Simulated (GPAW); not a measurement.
# MgS (Niningerite): what the settings do to the optical spectrum

Settings are changed, step by step, from a base run on MgS (Niningerite).

Main program and level: GPAW 26.7.0; DFT, LDA, plane-wave PAW (GPAW data sets), scalar-relativistic, RPA, optical limit.

### 1. The starting structure

Symmetry: Fm-3m, No. 225, cubic system. The conventional cell has a = 5.203 Å, b = 5.203 Å, c = 5.203 Å, α = 90.00°, β = 90.00°, γ = 90.00°. Nearest to S lie 6 Mg at 2.60 Å. Nearest to Mg lie 6 S at 2.60 Å. Farther neighbours and most contacts between anions are not listed.

### 2. Ground state

First the ground state: is it a metal or has it a gap?

This step: DFT, LDA, plane-wave PAW (GPAW data sets), scalar-relativistic, ground state (GPAW 26.7.0).

File gs.py:

```python
from ase import Atoms
from ase.dft.bandgap import bandgap
from gpaw import GPAW, PW, FermiDirac

atoms = Atoms(['S', 'Mg'],
              cell=[[0.000000000000, 2.601650000000, 2.601650000000],
                    [2.601650000000, 0.000000000000, 2.601650000000],
                    [2.601650000000, 2.601650000000, 0.000000000000]],
              scaled_positions=[[0.500000000000, 0.500000000000, 0.500000000000],
                                [0.000000000000, 0.000000000000, 0.000000000000]],
              pbc=[True, True, True])
atoms.calc = GPAW(mode=PW(400), xc='LDA', kpts={'size': (7, 7, 7), 'gamma': True},
                  occupations=FermiDirac(0.05), maxiter=150, txt='gs.txt')
print('energy (eV)', atoms.get_potential_energy())
print('Fermi level (eV)', atoms.calc.get_fermi_level())
print('valence electrons', atoms.calc.get_number_of_electrons())
print('gap (eV)', bandgap(atoms.calc, output=None)[0])
print('direct gap (eV)', bandgap(atoms.calc, direct=True, output=None)[0])
atoms.calc.write('gs.gpw')
```

On the command line:

```bash
$ OMP_NUM_THREADS=1 python gs.py
```

Numbers of over 12 decimals in the logs are rounded to 6 here.

What it wrote:

```text
__  _  _
 | _ |_)|_||  |
 |__||  | ||/\| - 26.7.0

Versions:
  Python: 3.12.14
  ASE:    3.29.0
  Numpy:  2.5.5
  Scipy:  1.18.1
  Libxc:  7.0.0

Input parameters:
  mode=PW(ecut=400.0),
  kpts=MonkhorstPack(size=(7, 7, 7), gamma=True),
  maxiter=150,
  occupations=Occupations(name='fermi-dirac', width=0.05, fixmagmom=False),
  xc=XC(name='LDA')

Diagonalizing LCAO Hamiltonian
Converting LCAO to pw mode

[...]
|         10 |        17.392 |     0.000 |
|         11 |        17.392 |     0.000 |

Gap: 2.781 eV
Transition (v -> c):
  (s=0, k=0, n=7, [0.00, 0.00, 0.00]) -> (s=0, k=16, n=8, [0.43, 0.43, 0.00])
Direct/indirect transitions are different
Direct gap: 3.487 eV
Transition at: (s=0, k=0, n=7, [0.00, 0.00, 0.00])

--- standard output ---
energy (eV) -9.537075
Fermi level (eV) 5.624183
valence electrons 16.0
gap (eV) 2.780553
direct gap (eV) 3.487102
[key lines of the parts left out:]
Converged in 8 steps
Free energy:      -9.537075
dipole moment: (-7.523798, -7.523798, -7.523798)  # |e|*Ang
```

Run time: 4.8 s. Hardware: 1 thread of Arm Neoverse V1, shared host; peak memory 0.12 GiB.

Numbers from this step:

* energy: -9.537 eV
* Fermi energy: 5.624 eV
* gap on the k-mesh: 2.781 eV
* direct gap on the mesh: 3.487 eV
* electrons: 16

There is a gap, 2.78 eV on this mesh (points off the mesh can give less), so no carriers' term is needed.

### 3. Bands for the response

The response needs many more empty bands than the density does.

This step: DFT, LDA, plane-wave PAW (GPAW data sets), scalar-relativistic, bands at fixed density (GPAW 26.7.0).

File nscf.py:

```python
from ase.dft.bandgap import bandgap
from gpaw import GPAW, FermiDirac

calc = GPAW('gs.gpw').fixed_density(kpts={'size': (13, 13, 13), 'gamma': True}, nbands=34, convergence={'bands': 28},
                                    occupations=FermiDirac(0.001), txt='nscf.txt')
print('gap (eV)', bandgap(calc, output=None)[0])
print('direct gap (eV)', bandgap(calc, direct=True, output=None)[0])
print('top band over the Fermi level (eV)', min(calc.get_eigenvalues(kpt=k)[27] for k in range(len(calc.get_ibz_k_points()))) - calc.get_fermi_level())
calc.write('full.gpw', mode='all')
```

On the command line:

```bash
$ OMP_NUM_THREADS=1 python nscf.py
```

What it wrote:

```text
Diagonalizing LCAO Hamiltonian
Converting LCAO to pw mode
convergence criteria:
- Maximum integral of absolute [eigenst]ate change: 4e-08 eV^2 / valence electron
maximum number of iterations: 150

SCF iterations
|iter     |      energy | eigst |  dens |
|iter:   1||             | +3.10 |       |
|iter:   2||             | +1.47 |       |
|iter:   3||             | -0.35 |       |
[...]
|iter:   7||             | -6.27 |       |
|iter:   8||             | -7.16 |       |
|iter:   9||             | -7.80c|       |
SCF steps: 9
  __  _  _
 | _ |_)|_||  |
 |__||  | ||/\| - 26.7.0

Versions:
  Python: 3.12.14
  ASE:    3.29.0
  Numpy:  2.5.5
  Scipy:  1.18.1
  Libxc:  7.0.0

Input parameters:
  mode=PW(ecut=400.0),
  convergence={'bands': 28},
  gpts=array([18, 18, 18]),
  kpts=MonkhorstPack(size=(13, 13, 13), gamma=True),
  maxiter=150,
  nbands=34,
  occupations=Occupations(name='fermi-dirac', width=0.001, fixmagmom=False),
  parallel={},
  xc=XC(name='LDA')

--- standard output ---
gap (eV) 2.628352
direct gap (eV) 3.487102
top band over the Fermi level (eV) 28.312723
```

Wall time 39 s (1 thread); peak memory 0.17 GiB.

Numbers from this step:

| Property | Result |
| --- | --- |
| gap on the k-mesh | 2.628 eV |

### 4. Dielectric function, RPA

Local fields let the induced charge screen the field inside the cell, which as a rule lowers ε, most along directions where the density is uneven.

This step: DFT, LDA, plane-wave PAW (GPAW data sets), scalar-relativistic, RPA, optical limit (GPAW 26.7.0).

File df.py:

```python
from gpaw.response.df import DielectricFunction

df = DielectricFunction('full.gpw', frequencies={'type': 'nonlinear', 'domega0': 0.03, 'omega2': 8},
                        ecut=80,
                        eta=0.1,
                        nbands=28,
                        txt='df.txt')
for direction in ['x']:
    df.get_dielectric_function(xc='RPA', direction=direction, filename=f'df_{direction}.csv')
```

On the command line:

```bash
$ OMP_NUM_THREADS=1 python df.py
```

What it wrote:

```text
Using integrator: PointIntegrator
NonLinearFrequencyDescriptor(from 0.000 to 109.149 eV, 548 points)
Nonperiodic BCs:  [False False False]
Using integrator: PointIntegrator
NonLinearFrequencyDescriptor(from 0.000 to 109.149 eV, 548 points)
Nonperiodic BCs:  [False False False]

Calculating chi0 body with:
    Ground state adapter containing:
    Number of spins: 1
    Number of kpoints: 2197
    Number of irreducible kpoints: 84
    Number of completely occupied states: 8
    Number of partially occupied states: 8

    Linear response parametrization:
    q_c: [0.0, 0.0, 0.0]
[...]
Calculating chi0 optical extensions with:
    Ground state adapter containing:
    Number of spins: 1
    Number of kpoints: 2197
    Number of irreducible kpoints: 84
    Number of completely occupied states: 8
    Number of partially occupied states: 8

    Linear response parametrization:
    Number of frequency points: 548
    Planewave cutoff: 80.0
    Number of bands: 28
    Number of planewaves: 59
    Broadening (eta): 0.1
Integrating chi0 head and wings.

Symmetries of q_c:
    Direct symmetries (Uq -> q): 48
    Indirect symmetries (TUq -> q): 0
In total 48 allowed symmetries.

84 groups of equivalent kpoints. 96.176604% reduction.

Integral kind: spectral function wings
```

Elapsed: 8.8 s, on 1 thread; peak memory 0.28 GiB.

Numbers from this step:

| Property | Result |
| --- | --- |
| electronic dielectric constant ε∞, mean over x, y and z (by symmetry where fewer were run) | 5.219 |
| main peak of Im epsilon, first axis | 6.003 eV |
| centre of weight of the strongest loss peak in the window | 17.54 eV |

Values under the direct gap are tails of Lorentzian lines. Table of Im ε, E ∥ x by photon energy; read off at these points:

photon energy (eV), Im ε, E ∥ x and a bar:
```
     0.00        0.0 
     0.50        0.0 
     1.00        0.0 
     1.50        0.0 
     2.00        0.1 
     2.50        0.1 
     3.00        0.1 
     3.50        0.4 #
     4.00        1.1 ##
     4.50        2.3 ####
     5.00        6.3 ############
     5.50       10.9 #####################
     5.56       11.5 ######################
     6.00       15.4 ##############################
     6.50        7.6 ###############
     6.60        8.7 #################
     7.00        5.5 ###########
     7.50        5.3 ##########
     8.00        6.5 #############
     8.21        7.3 ##############
     8.50        5.1 ##########
     9.00        4.0 ########
     9.50        3.4 #######
    10.00        3.0 ######
    10.50        2.8 ######
    11.00        2.4 #####
    11.50        2.0 ####
    12.00        1.7 ###
    12.50        1.6 ###
    13.00        1.3 ###
    13.50        0.9 ##
    14.00        0.7 #
    14.50        0.7 #
    15.00        0.5 #
    15.50        0.5 #
    16.00        0.4 #
    16.50        0.5 #
    17.00        0.3 #
    17.50        0.3 #
    18.00        0.3 #
    18.50        0.4 #
    19.00        0.3 #
    19.50        0.3 #
```

The most distinct maxima of the Im ε, E ∥ x lie at 6.02 and 8.21 eV, the highest at 6.02 eV. 

### 5. Scissors of 1.5 eV

A scissors shift moves all empty bands up rigidly, as a cheap stand-in for the quasiparticle correction.

df.py, as its differences from that of step 4:

```diff
@@ -6,2 +6,3 @@
                         nbands=28,
+                        eshift=1.5,
                         txt='df.txt')
```

On the command line:

```bash
$ OMP_NUM_THREADS=1 python df.py
```

What it wrote:

```text
Using integrator: PointIntegrator
NonLinearFrequencyDescriptor(from 0.000 to 109.149 eV, 548 points)
Nonperiodic BCs:  [False False False]
Using integrator: PointIntegrator
NonLinearFrequencyDescriptor(from 0.000 to 109.149 eV, 548 points)
Nonperiodic BCs:  [False False False]

Calculating chi0 body with:
    Ground state adapter containing:
    Number of spins: 1
    Number of kpoints: 2197
    Number of irreducible kpoints: 84
    Number of completely occupied states: 8
    Number of partially occupied states: 8

    Linear response parametrization:
    q_c: [0.0, 0.0, 0.0]
[...]
Calculating chi0 optical extensions with:
    Ground state adapter containing:
    Number of spins: 1
    Number of kpoints: 2197
    Number of irreducible kpoints: 84
    Number of completely occupied states: 8
    Number of partially occupied states: 8

    Linear response parametrization:
    Number of frequency points: 548
    Planewave cutoff: 80.0
    Number of bands: 28
    Number of planewaves: 59
    Broadening (eta): 0.1
Integrating chi0 head and wings.

Symmetries of q_c:
    Direct symmetries (Uq -> q): 48
    Indirect symmetries (TUq -> q): 0
In total 48 allowed symmetries.

84 groups of equivalent kpoints. 96.176604% reduction.

Integral kind: spectral function wings
```

Wall time 8.8 s (1 thread); peak memory 0.28 GiB.

Numbers from this step:

```
electronic dielectric constant ε∞, mean over x, y and z (by symmetry where fewer were run) : 4.492
main peak of Im epsilon, first axis                                                        : 7.504 eV
```

The runs together. The Im ε by photon energy; read off at these points:

| photon energy (eV) | base run | scissors of 1.5 eV |
| --- | --- | --- |
| 0.00 | 0 | 0 |
| 0.50 | 0.0104 | 0.00529 |
| 1.00 | 0.0218 | 0.0109 |
| 1.50 | 0.0355 | 0.0171 |
| 2.00 | 0.0537 | 0.0244 |
| 2.50 | 0.0812 | 0.0335 |
| 3.00 | 0.133 | 0.0454 |
| 3.50 | 0.423 | 0.0623 |
| 4.00 | 1.08 | 0.0888 |
| 4.50 | 2.28 | 0.140 |
| 5.00 | 6.34 | 0.429 |
| 5.50 | 10.9 | 1.08 |
| 5.56 | 11.5 | 1.03 |
| 6.00 | 15.4 | 2.31 |
| 6.50 | 7.58 | 6.35 |
| 6.60 | 8.70 | 7.16 |
| 7.00 | 5.49 | 10.9 |
| 7.50 | 5.35 | 15.4 |
| 8.00 | 6.47 | 7.65 |
| 8.21 | 7.34 | 7.92 |
| 8.50 | 5.09 | 5.55 |
| 9.00 | 3.97 | 5.40 |
| 9.50 | 3.38 | 6.50 |
| 10.00 | 2.98 | 5.22 |
| 10.50 | 2.82 | 4.04 |
| 11.00 | 2.42 | 3.43 |
| 11.50 | 2.02 | 3.05 |
| 12.00 | 1.68 | 2.86 |
| 12.50 | 1.61 | 2.48 |
| 13.00 | 1.34 | 2.08 |
| 13.50 | 0.915 | 1.72 |
| 14.00 | 0.744 | 1.65 |
| 14.50 | 0.696 | 1.39 |
| 15.00 | 0.453 | 0.966 |
| 15.50 | 0.545 | 0.771 |
| 16.00 | 0.391 | 0.738 |
| 16.50 | 0.459 | 0.472 |
| 17.00 | 0.307 | 0.556 |
| 17.50 | 0.277 | 0.401 |
| 18.00 | 0.307 | 0.475 |
| 18.50 | 0.351 | 0.318 |
| 19.00 | 0.276 | 0.289 |
| 19.50 | 0.298 | 0.320 |

ε∞ goes from 5.22 to 4.49 and the main peak goes from 6.00 to 7.50 eV, at about the same cost with the bands' step included (this step alone took 8.8 s, against 8.8 s).

### 6. ALDA kernel

ALDA on top of RPA lets exchange and correlation respond too.

This step: DFT, LDA, plane-wave PAW (GPAW data sets), scalar-relativistic, linear-response TDDFT with the ALDA kernel, optical limit (GPAW 26.7.0).

File df.py:

```python
from gpaw.response.df import DielectricFunction

df = DielectricFunction('full.gpw', frequencies={'type': 'nonlinear', 'domega0': 0.03, 'omega2': 8},
                        ecut=80,
                        eta=0.1,
                        nbands=28,
                        txt='df.txt')
for direction in ['x']:
    df.get_dielectric_function(xc='ALDA', direction=direction, filename=f'df_{direction}.csv')
```

On the command line:

```bash
$ OMP_NUM_THREADS=1 python df.py
```

What it wrote:

```text
Using integrator: PointIntegrator
NonLinearFrequencyDescriptor(from 0.000 to 109.149 eV, 548 points)
Nonperiodic BCs:  [False False False]
Using integrator: PointIntegrator
NonLinearFrequencyDescriptor(from 0.000 to 109.149 eV, 548 points)
Nonperiodic BCs:  [False False False]

Calculating chi0 body with:
    Ground state adapter containing:
    Number of spins: 1
    Number of kpoints: 2197
    Number of irreducible kpoints: 84
    Number of completely occupied states: 8
    Number of partially occupied states: 8

    Linear response parametrization:
    q_c: [0.0, 0.0, 0.0]
[...]
Calculating chi0 optical extensions with:
    Ground state adapter containing:
    Number of spins: 1
    Number of kpoints: 2197
    Number of irreducible kpoints: 84
    Number of completely occupied states: 8
    Number of partially occupied states: 8

    Linear response parametrization:
    Number of frequency points: 548
    Planewave cutoff: 80.0
    Number of bands: 28
    Number of planewaves: 59
    Broadening (eta): 0.1
Integrating chi0 head and wings.

Symmetries of q_c:
    Direct symmetries (Uq -> q): 48
    Indirect symmetries (TUq -> q): 0
In total 48 allowed symmetries.

84 groups of equivalent kpoints. 96.176604% reduction.

Integral kind: spectral function wings
```

Wall time 10 s (1 thread); peak memory 0.51 GiB.

This step gave:

| Property | Result |
| --- | --- |
| electronic dielectric constant ε∞, mean over x, y and z (by symmetry where fewer were run) | 5.551 |
| main peak of Im epsilon, first axis | 5.963 eV |
| centre of weight of the strongest loss peak in the window | 17.59 eV |

The runs together. Im ε against photon energy; read off at these points:

| photon energy (eV) | base run | ALDA kernel |
| --- | --- | --- |
| 0.00 | 0 | 0 |
| 0.50 | 0.0104 | 0.0117 |
| 1.00 | 0.0218 | 0.0246 |
| 1.50 | 0.0355 | 0.0402 |
| 2.00 | 0.0537 | 0.0611 |
| 2.50 | 0.0812 | 0.0928 |
| 3.00 | 0.133 | 0.153 |
| 3.50 | 0.423 | 0.486 |
| 4.00 | 1.08 | 1.26 |
| 4.50 | 2.28 | 2.77 |
| 5.00 | 6.34 | 7.92 |
| 5.50 | 10.9 | 13.2 |
| 5.56 | 11.5 | 13.5 |
| 6.00 | 15.4 | 16.0 |
| 6.50 | 7.58 | 7.98 |
| 6.60 | 8.70 | 8.91 |
| 7.00 | 5.49 | 5.60 |
| 7.50 | 5.35 | 5.75 |
| 8.00 | 6.47 | 6.94 |
| 8.21 | 7.34 | 7.57 |
| 8.50 | 5.09 | 5.06 |
| 9.00 | 3.97 | 3.98 |
| 9.50 | 3.38 | 3.47 |
| 10.00 | 2.98 | 2.90 |
| 10.50 | 2.82 | 2.81 |
| 11.00 | 2.42 | 2.34 |
| 11.50 | 2.02 | 1.90 |
| 12.00 | 1.68 | 1.61 |
| 12.50 | 1.61 | 1.50 |
| 13.00 | 1.34 | 1.11 |
| 13.50 | 0.915 | 0.767 |
| 14.00 | 0.744 | 0.676 |
| 14.50 | 0.696 | 0.617 |
| 15.00 | 0.453 | 0.400 |
| 15.50 | 0.545 | 0.502 |
| 16.00 | 0.391 | 0.367 |
| 16.50 | 0.459 | 0.420 |
| 17.00 | 0.307 | 0.272 |
| 17.50 | 0.277 | 0.263 |
| 18.00 | 0.307 | 0.289 |
| 18.50 | 0.351 | 0.330 |
| 19.00 | 0.276 | 0.260 |
| 19.50 | 0.298 | 0.281 |

ε∞ goes from 5.22 to 5.55, the main peak goes from 6.00 to 5.96 eV and the centre of weight of the strongest loss peak goes from 17.5 to 17.6 eV, at about the same cost with the bands' step included (this step alone took 10 s, against 8.8 s).

### 7. Bootstrap kernel with scissors of 1 eV

The bootstrap kernel takes its long-range strength from the dielectric function itself, with no typed parameter.

This step: DFT, LDA, plane-wave PAW (GPAW data sets), scalar-relativistic, linear-response TDDFT with the bootstrap kernel, optical limit (GPAW 26.7.0).

df.py, as its differences from that of step 6:

```diff
@@ -6,4 +6,5 @@
                         nbands=28,
+                        eshift=1,
                         txt='df.txt')
 for direction in ['x']:
-    df.get_dielectric_function(xc='ALDA', direction=direction, filename=f'df_{direction}.csv')
+    df.get_dielectric_function(xc='Bootstrap', direction=direction, filename=f'df_{direction}.csv')
```

On the command line:

```bash
$ OMP_NUM_THREADS=1 python df.py
```

What it wrote:

```text
Using integrator: PointIntegrator
NonLinearFrequencyDescriptor(from 0.000 to 109.149 eV, 548 points)
Nonperiodic BCs:  [False False False]
Using integrator: PointIntegrator
NonLinearFrequencyDescriptor(from 0.000 to 109.149 eV, 548 points)
Nonperiodic BCs:  [False False False]

Calculating chi0 body with:
    Ground state adapter containing:
    Number of spins: 1
    Number of kpoints: 2197
    Number of irreducible kpoints: 84
    Number of completely occupied states: 8
    Number of partially occupied states: 8

    Linear response parametrization:
    q_c: [0.0, 0.0, 0.0]
[...]
Calculating chi0 optical extensions with:
    Ground state adapter containing:
    Number of spins: 1
    Number of kpoints: 2197
    Number of irreducible kpoints: 84
    Number of completely occupied states: 8
    Number of partially occupied states: 8

    Linear response parametrization:
    Number of frequency points: 548
    Planewave cutoff: 80.0
    Number of bands: 28
    Number of planewaves: 59
    Broadening (eta): 0.1
Integrating chi0 head and wings.

Symmetries of q_c:
    Direct symmetries (Uq -> q): 48
    Indirect symmetries (TUq -> q): 0
In total 48 allowed symmetries.

84 groups of equivalent kpoints. 96.176604% reduction.

Integral kind: spectral function wings
```

It took 8.8 s on 1 thread; peak memory 0.28 GiB.

Read-outs, printed or worked out from the files:

```
electronic dielectric constant ε∞, mean over x, y and z (by symmetry where fewer were run) : 5.402
main peak of Im epsilon, first axis                                                        : 6.316 eV
```

The runs together. Im ε against photon energy; read off at these points:

| photon energy (eV) | base run | bootstrap kernel with scissors of 1 eV |
| --- | --- | --- |
| 0.00 | 0 | 0 |
| 0.50 | 0.0104 | 0.00917 |
| 1.00 | 0.0218 | 0.0190 |
| 1.50 | 0.0355 | 0.0305 |
| 2.00 | 0.0537 | 0.0446 |
| 2.50 | 0.0812 | 0.0636 |
| 3.00 | 0.133 | 0.0913 |
| 3.50 | 0.423 | 0.137 |
| 4.00 | 1.08 | 0.230 |
| 4.50 | 2.28 | 0.773 |
| 5.00 | 6.34 | 2.20 |
| 5.50 | 10.9 | 5.69 |
| 5.56 | 11.5 | 6.73 |
| 6.00 | 15.4 | 15.9 |
| 6.33 | 7.39 | 18.5 |
| 6.50 | 7.58 | 16.6 |
| 6.60 | 8.70 | 14.3 |
| 7.00 | 5.49 | 12.3 |
| 7.50 | 5.35 | 6.99 |
| 8.00 | 6.47 | 4.73 |
| 8.21 | 7.34 | 4.77 |
| 8.50 | 5.09 | 5.00 |
| 9.00 | 3.97 | 5.83 |
| 9.50 | 3.38 | 3.91 |
| 10.00 | 2.98 | 3.15 |
| 10.50 | 2.82 | 2.86 |
| 11.00 | 2.42 | 2.41 |
| 11.50 | 2.02 | 2.36 |
| 12.00 | 1.68 | 2.04 |
| 12.50 | 1.61 | 1.69 |
| 13.00 | 1.34 | 1.44 |
| 13.50 | 0.915 | 1.39 |
| 14.00 | 0.744 | 1.14 |
| 14.50 | 0.696 | 0.777 |
| 15.00 | 0.453 | 0.656 |
| 15.50 | 0.545 | 0.626 |
| 16.00 | 0.391 | 0.402 |
| 16.50 | 0.459 | 0.496 |
| 17.00 | 0.307 | 0.365 |
| 17.50 | 0.277 | 0.430 |
| 18.00 | 0.307 | 0.287 |
| 18.50 | 0.351 | 0.261 |
| 19.00 | 0.276 | 0.291 |
| 19.50 | 0.298 | 0.327 |

ε∞ goes from 5.22 to 5.40 and the main peak goes from 6.00 to 6.32 eV, at about the same cost with the bands' step included (this step alone took 8.8 s, against 8.8 s). Kernel and scissors change together here, so their effects are mixed.

(Part 1 of 2 ends here.)

[Machine, clock and banner lines and Python warnings are left out of the logs.]

[Logs are printed without paths, hosts, clocks, repeated set-up lines and the standing remarks that a program may print on its own settings, such as how far it seeks lower states.]

[Hosts, paths, dates, database ids (printed as entryN), source tags and the programs' standing remarks are cut or masked in the printed files.]
